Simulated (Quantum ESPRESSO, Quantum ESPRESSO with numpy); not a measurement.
# MgS (Niningerite): polar coupling, polarons and model mobilities

Estimate the carrier mobilities of MgS (Niningerite) from masses, dielectric constants, phonons and deformation potentials.

Calculated with Quantum ESPRESSO 7.5; DFT PBEsol, scalar-relativistic, plane waves, PseudoDojo norm-conserving pseudopotentials.

## 1. Starting point

It takes space group Fm-3m (No. 225, cubic). Conventional cell: a = 5.203 Å, b = 5.203 Å, c = 5.203 Å, α = 90.00°, β = 90.00°, γ = 90.00°. Mg has 6 S at 2.60 Å nearest. Nearest to S lie 6 Mg at 2.60 Å. Farther neighbours and most contacts between anions are not listed.

## 2. Ground state

The self-consistent density of the unstrained cell, on which its band runs build.

The input, scf.in:

```
 &control
    calculation='scf',
    prefix='x',
    outdir='./tmp',
    pseudo_dir='./pseudo',
    tprnfor=.true.,
    tstress=.true.,
 /
 &system
    ibrav=0,
    nat=2,
    ntyp=2,
    ecutwfc=84.0,
    occupations='fixed',
    nbnd=10,
 /
 &electrons
    conv_thr=1.0d-12,
    mixing_beta=0.7,
    electron_maxstep=100,
 /
ATOMIC_SPECIES
 Mg     24.3050  Mg.upf
 S      32.0600  S.upf
CELL_PARAMETERS angstrom
     0.000000000    2.601650000    2.601650000
     2.601650000    0.000000000    2.601650000
     2.601650000    2.601650000    0.000000000
ATOMIC_POSITIONS crystal
 Mg     0.000000000   0.000000000   0.000000000
 S      0.500000000   0.500000000   0.500000000
K_POINTS automatic
 8 8 8 0 0 0
```

Command:

```sh
> OMP_NUM_THREADS=1 mpirun -n 4 pw.x -nk 4 -in scf.in > scf.out
```

Log:

```text
Program PWSCF v.7.5

     This program is part of the open-source Quantum ESPRESSO suite
     for quantum simulation of materials; please cite
         "P. Giannozzi et al., J. Phys.:Condens. Matter 21 395502 (2009);
         "P. Giannozzi et al., J. Phys.:Condens. Matter 29 465901 (2017);
         "P. Giannozzi et al., J. Chem. Phys. 152 154105 (2020);
     in publications or presentations arising from this work. More details at

     Message from routine setup:
[...]
Total force =     0.000000     Total SCF correction =     0.000000

     Computing stress (Cartesian axis) and pressure

          total   stress  (Ry/bohr**3)                   (kbar)     P=       -8.86
  -0.00006021   0.00000000   0.00000000           -8.86        0.00        0.00
   0.00000000  -0.00006021   0.00000000            0.00       -8.86        0.00
   0.00000000   0.00000000  -0.00006021            0.00        0.00       -8.86

     Writing all to output data dir ./tmp/x.save/ :
     XML data file, charge density, pseudopotentials, collected wavefunctions

   JOB DONE.
[key lines of the parts left out:]
!    total energy              =    -140.86259033 Ry
convergence has been achieved in  10 iterations
```

Wall time 7 s (4 MPI ranks of Arm Neoverse V1, shared host); peak memory 0.08 GiB; 28 s of CPU time.

This step gave:

```
free energy                  : -1916.5332 eV
energy per atom              : -958.2666 eV
volume per atom              : 17.61 Å³
pressure                     : -0.8860 GPa
gap on the ground-state mesh : 2.703 eV
```

At this level the gap is 2.70 eV on the k-mesh of the self-consistent run, which can miss the band edges.

## 3. Curvature at the band edges

The curvature is taken from levels at small steps around each extremum, in 13 directions and at two step lengths.

The input, bands.in:

```
 &control
  verbosity = 'high'
    calculation='bands',
    prefix='x',
    outdir='./tmp',
    pseudo_dir='./pseudo',
 /
 &system
  nbnd = 16
    ibrav=0,
    nat=2,
    ntyp=2,
    ecutwfc=84.0,
    occupations='fixed',
 /
 &electrons
  diago_full_acc = .true.
  diago_thr_init = 1.0d-9
    conv_thr=1.0d-12,
    mixing_beta=0.7,
    electron_maxstep=100,
 /
ATOMIC_SPECIES
 Mg     24.3050  Mg.upf
 S      32.0600  S.upf
CELL_PARAMETERS angstrom
     0.000000000    2.601650000    2.601650000
     2.601650000    0.000000000    2.601650000
     2.601650000    2.601650000    0.000000000
ATOMIC_POSITIONS crystal
 Mg     0.000000000   0.000000000   0.000000000
 S      0.500000000   0.500000000   0.500000000
K_POINTS crystal
 159
   0.000000000 -0.500000000 -0.500000000 1
   0.000000000 -0.483437382 -0.483437382 1
   0.016562618 -0.500000000 -0.483437382 1
   0.016562618 -0.483437382 -0.500000000 1
   0.011711540 -0.488288460 -0.476576921 1
  -0.011711540 -0.488288460 -0.500000000 1
   0.011711540 -0.476576921 -0.488288460 1
  -0.011711540 -0.500000000 -0.488288460 1
      [... 151 more points cut here ...]
```

Command:

```sh
> OMP_NUM_THREADS=1 mpirun -n 4 pw.x -nk 4 -in bands.in > bands.out
```

Log:

```text
[banner, memory and clock lines left out]
Program PWSCF v.7.5

     Atomic positions and unit cell read from directory:
     ./tmp/x.save/

     Message from routine setup:
     using ibrav=0 with symmetry is DISCOURAGED, use correct ibrav instead

     G-vector sticks info

     bravais-lattice index     =            0
     lattice parameter (alat)  =       6.9528  a.u.
     unit-cell volume          =     237.6694 (a.u.)^3
     number of atoms/cell      =            2
     number of atomic types    =            2
     number of electrons       =        16.00
[...]
k =-0.6837-0.0000 0.0000 (  3086 PWs)   bands (ev):

   -68.0905 -35.0402 -35.0367 -35.0367  -4.6722   2.0732   4.6128   4.6128
[...]
k =-0.7071 0.0234 0.0000 (  3080 PWs)   bands (ev):

[...]
k =-0.7071 0.0000 0.0234 (  3080 PWs)   bands (ev):

[...]
[... levels at further points cut ...]
          k = 0.0101-0.0101-0.0101 (  3119 PWs)   bands (ev):

   -68.0909 -35.0342 -35.0342 -35.0342  -6.3649   6.2932   6.3102   6.3102
     9.9172  14.1462  14.1588  14.1588  16.5589  16.5589  18.6435  19.4344

     XML data file, pseudopotentials, collected wavefunctions
```

It took 24 s on 4 MPI ranks; peak memory 0.09 GiB.

Numbers from this step:

| Property | Result |
| --- | --- |
| gap | 2.703 eV |
| least direct gap at the extrema | 3.590 eV |

Principal masses from central differences at 0.008 and 0.03 1/Å; none where several bands meet, where no mass tensor could be fitted or where the gap at the point is too small for a parabola; 0.04 and 0.08 1/Å away from Γ, extrapolated to zero step, since the plane-wave count jumps with k. Band extrema:

| band | point | k1 | k2 | k3 | valleys in the zone | degeneracy | E - E_VBM (eV) | direct gap there (eV) | m1 (m_e) | m2 (m_e) | m3 (m_e) | DOS mass of one valley (m_e) | conductivity mass (m_e) | non-parabolicity (1/eV) |
| --- | --- | --- | --- | --- | --- | --- | --- | --- | --- | --- | --- | --- | --- | --- |
| conduction | X | 0 | -0.5 | -0.5 | 3 | 1 | 2.703 | 4.405 | 0.289 | 0.289 | 0.527 | 0.353 | 0.34 | - |
| conduction | Γ | 0 | 0 | 0 | 1 | 1 | 3.59 | 3.59 | 0.214 | 0.214 | 0.214 | 0.214 | 0.214 | - |
| valence | Γ | 0 | 0 | 0 | 1 | 3 | 0 | 3.59 | - | - | - | - | - | - |

The refined gap is 2.703 eV, within a few meV of the value on the ground-state mesh. The valence top is threefold here, which spin–orbit coupling would split.

## 4. Deformation potentials

Levels of different cells share no zero. Differences between bands need none; single edges are taken against the potential at the nuclei and a deep semicore band.

This step: DFT PBEsol, scalar-relativistic, plane waves, PseudoDojo norm-conserving pseudopotentials (Quantum ESPRESSO with numpy post-processing).

This step gave:

```
bulk modulus                            : 74.8 GPa
conduction volume potential             : 0.076 eV, from the deepest semicore band
valence volume potential                : 2.093 eV, from the deepest semicore band
C11                                     : 144.6 GPa
C12                                     : 39.7 GPa
C44                                     : 53.6 GPa
shear deformation potential b           : 1.461 eV (Bir-Pikus, valence band at Γ)
shear deformation potential d           : -5.276 eV (Bir-Pikus, valence band at Γ)
Ξu of the X valleys                     : 5.215 eV, Herring-Vogt Xi_u of that conduction valley
effective acoustic potentials           : 3.51, 6.95 eV, electrons and holes, as the scattering model takes them: the volume part, with a shear part where a uniaxial potential or b and d were obtained; below cubic symmetry the r.m.s. over the strain directions that were run, each counted once
volume deformation potential of the gap : -2.017 eV, dE_gap/dlnV
pressure coefficient of the gap         : 27 meV/GPa
```

Central differences at +-0.01; hydro per unit volume strain; trig: xy = yz = xz; mean over a degenerate set; potential at the nuclei: smooth potential under a Gaussian of 0.2 Å, mean over atoms; neither reference gives absolute potentials. Deformation, by row:

| strain | band | point | kx (Å⁻¹) | ky (Å⁻¹) | kz (Å⁻¹) | dE/d(strain), from the electrostatic potential at the nuclei (eV) | the same from the deepest semicore band (eV) | lowest branch less the mean (eV) | highest branch less the mean (eV) |
| --- | --- | --- | --- | --- | --- | --- | --- | --- | --- |
| hydro | conduction | X | -1.208 | 0 | 0 | -1.135 | 0.076 | - | - |
| hydro | valence | Γ | 0 | 0 | 0 | 0.883 | 2.093 | 0 | 0 |
| zz | conduction | X | -1.208 | 0 | 0 | -2.873 | -1.664 | - | - |
| zz | conduction | X | 0 | 0 | -1.208 | 2.343 | 3.552 | - | - |
| zz | valence | Γ | 0 | 0 | 0 | 0.886 | 2.095 | -1.461 | 2.921 |
| trig | conduction | X | -1.208 | 0 | 0 | 0.029 | 0.03 | - | - |
| trig | valence | Γ | 0 | 0 | 0 | 0.01 | 0.012 | -18.28 | 9.138 |

One per cent more volume, by uniform scaling, moves the gap of 2.70 eV by -20 meV.

## 5. Linear response at Γ

Polar scattering is set by the two dielectric constants and the longitudinal optical modes, which linear response at the zone centre gives.

This step: DFT PBEsol, scalar-relativistic, plane waves, PseudoDojo norm-conserving pseudopotentials (Quantum ESPRESSO 7.5).

The input, ph.in:

```
phonons
 &inputph
    prefix='x',
    outdir='./tmp',
    fildyn='g.dyn',
    tr2_ph=1.0d-16,
    epsil=.true.,
 /
0.000000000 0.000000000 0.000000000
```

scf.in is that of step 2.

Command:

```sh
> OMP_NUM_THREADS=1 mpirun -n 4 ph.x -nk 4 -in ph.in > ph.out
```

Log:

```text
[banner, memory and clock lines left out]
Program PHONON v.7.5

     ./tmp/x.save/

     IMPORTANT: XC functional enforced from input :
     Exchange-correlation= PBESOL
                           (   1   4  10   8   0   0   0)
     Any further DFT definition will be discarded
     Please, verify this is what you really want

     G-vector sticks info

     Reading collected, re-writing distributed wavefunctions in ./tmp/

     Number and degeneracy of irreps per q-point
       N         xq(1)         xq(2)         xq(3)   N irreps
[...]
freq (    1) =       0.356526 [THz] =      11.892444 [cm-1]
     freq (    2) =       0.356526 [THz] =      11.892444 [cm-1]
     freq (    3) =       0.356526 [THz] =      11.892444 [cm-1]
     freq (    4) =       7.039305 [THz] =     234.805949 [cm-1]
     freq (    5) =       7.039305 [THz] =     234.805949 [cm-1]
     freq (    6) =       7.039305 [THz] =     234.805949 [cm-1]
 **************************************************************************

     Mode symmetry, O_h (m-3m)  point group:

     freq (   1-   3) =         11.9  [cm-1]   --> T_1u G_15  G_4- I
     freq (   4-   6) =        234.8  [cm-1]   --> T_1u G_15  G_4- I
```

Wall time 1.8 min (4 MPI ranks); peak memory 0.33 GiB.

This step gave:

```yaml
gamma_frequencies: 11.89, 11.89, 11.89, 234.8, 234.8, 234.8 cm⁻¹ (negative: imaginary), no sum rule, no LO-TO term
gamma_symmetry: T_1u G_15 G_4- I, T_1u G_15 G_4- I, T_1u G_15 G_4- I, T_1u G_15 G_4- I, T_1u G_15 G_4- I, T_1u G_15 G_4- I
```

ε∞:

```
5.59 0.00 0.00
0.00 5.59 0.00
0.00 0.00 5.59
```

Born charge (rows field, columns displacement), before the sum rule (e), principal values of the symmetric part by kind of site:

| atom | atoms with these values | low | middle | high | mean |
| --- | --- | --- | --- | --- | --- |
| Mg1 | 1 | 2.33 | 2.33 | 2.33 | 2.33 |
| S2 | 1 | -2.34 | -2.34 | -2.34 | -2.34 |

In full for Mg1:

```
2.33 0.00 0.00
0.00 2.33 0.00
0.00 0.00 2.33
```

Normalised displacements of the dynamical-matrix file; no sum rule. The modes at Γ (shares of kinetic energy by element, %):

| mode | frequency (cm⁻¹) | symmetry | Mg % | S % |
| --- | --- | --- | --- | --- |
| 1 | 11.9 | T_1u G_15 G_4- I | 43 | 57 |
| 2 | 11.9 | T_1u G_15 G_4- I | 43 | 57 |
| 3 | 11.9 | T_1u G_15 G_4- I | 43 | 57 |
| 4 | 234.8 | T_1u G_15 G_4- I | 57 | 43 |
| 5 | 234.8 | T_1u G_15 G_4- I | 57 | 43 |
| 6 | 234.8 | T_1u G_15 G_4- I | 57 | 43 |

Displacements in mode 6 (234.8 cm⁻¹), the largest set to 1:
```
Mg1  0.16  0.23  1.00
S2  -0.12 -0.17 -0.75
```

The three lowest modes stand at up to 12 cm⁻¹ in size, where pure translations would give zero.

## 6. dynmat.x

The dynamical matrix is diagonalised with the sum rule, and the modes' dipoles give the ionic part of the static constant.

The input, dynmat.in:

```
 &input
    fildyn='g.dyn',
    asr='simple',
    fileig='dynmat.eig',
    lperm=.true.,
 /
```

Command:

```sh
> dynmat.x -in dynmat.in > dynmat.out
```

Log:

```text
[banner, memory and clock lines left out]
Program DYNMAT v.7.5

     Reading Dynamical Matrix from file g.dyn
     ...Force constants read
     ...epsilon and Z* read
     A direction for q was not specified:TO-LO splitting will be absent

     Polarizability (A^3 units)
     multiply by 0.395313 for Clausius-Mossotti correction
        12.861097   -0.000000   -0.000000
        -0.000000   12.861097   -0.000000
        -0.000000   -0.000000   12.861097

     IR activities are in (D/A)^2/amu units

# mode   [cm-1]    [THz]      IR
    1     -0.00   -0.0000    0.0000
    2      0.00    0.0000    0.0000
    3      0.00    0.0000    0.0000
    4    234.39    7.0267    9.0894
    5    234.39    7.0267    9.0894
    6    234.39    7.0267    9.0894

Electronic dielectric permittivity tensor (relative, adimensional)
[...]
... with zone-center polar mode contributions
[...]
-0.000000   15.608376    0.000000
        -0.000000    0.000000   15.608376
```

The job ended after 0.45 s (1 thread; peak memory 0.33 GiB).

This step gave:

```
frequencies : 0, 0, 0, 234.4, 234.4, 234.4 cm⁻¹
```

Unit eigenvectors of the mass-weighted matrix after the sum rule; no LO-TO term. The modes at Γ (shares of kinetic energy by element, %):

| mode | frequency (cm⁻¹) | symmetry | Mg % | S % |
| --- | --- | --- | --- | --- |
| 1 | 0.0 | T_1u G_15 G_4- I | 43 | 57 |
| 2 | 0.0 | T_1u G_15 G_4- I | 43 | 57 |
| 3 | 0.0 | T_1u G_15 G_4- I | 43 | 57 |
| 4 | 234.4 | T_1u G_15 G_4- I | 57 | 43 |
| 5 | 234.4 | T_1u G_15 G_4- I | 57 | 43 |
| 6 | 234.4 | T_1u G_15 G_4- I | 57 | 43 |

Each mode apart, no LO-TO term. Infrared lines, with heights relative to the strongest:

| position (cm⁻¹) | lines merged | label | IR intensity, relative |
| --- | --- | --- | --- |
| 234 | 3 | T_1u G_15 G_4- I | 100 |

ε₀ (ions relaxed, fixed cell):

```
15.61  0.00  0.00
 0.00 15.61  0.00
 0.00  0.00 15.61
```

The highest mode in this list at Γ, 234.4 cm⁻¹, has its largest share on Mg (57 % of the kinetic energy). The infrared spectrum is led by the line at 234 cm⁻¹ (T_1u G_15 G_4- I).

## 7. Zone-centre modes with the field of longitudinal waves

The input, dynmat.in:

```
 &input
    fildyn='g.dyn',
    asr='simple',
    fileig='dynmat.eig',
    q(1)=1.0,
    q(2)=0.0,
    q(3)=0.0,
 /
```

Command:

```sh
> dynmat.x -in dynmat.in > dynmat.out
```

Log:

```text
[banner, memory and clock lines left out]
Program DYNMAT v.7.5

     Reading Dynamical Matrix from file g.dyn
     ...Force constants read
     ...epsilon and Z* read

     Polarizability (A^3 units)
     multiply by 0.395313 for Clausius-Mossotti correction
        12.861097   -0.000000   -0.000000
        -0.000000   12.861097   -0.000000
        -0.000000   -0.000000   12.861097

     IR activities are in (D/A)^2/amu units

# mode   [cm-1]    [THz]      IR
    1     -0.00   -0.0000    0.0000
    2     -0.00   -0.0000    0.0000
    3      0.00    0.0000    0.0000
    4    234.39    7.0267    9.0894
    5    234.39    7.0267    9.0894
    6    391.69   11.7427    9.0894
```

It took 0.45 s on 1 thread; peak memory 0.33 GiB.

This step gave:

- frequencies: 0, 0, 0, 234.4, 234.4, 391.7 cm⁻¹

(Continued in part 2 of 2.)

[Launcher and loader lines and one remark on files are left out of these logs.]

[Logs are printed without paths, hosts, clocks, repeated set-up lines and the standing remarks that a program may print on its own settings, such as how far it seeks lower states.]

[Hosts, paths, dates, database ids (printed as entryN), source tags and the programs' standing remarks are cut or masked in the printed files.]
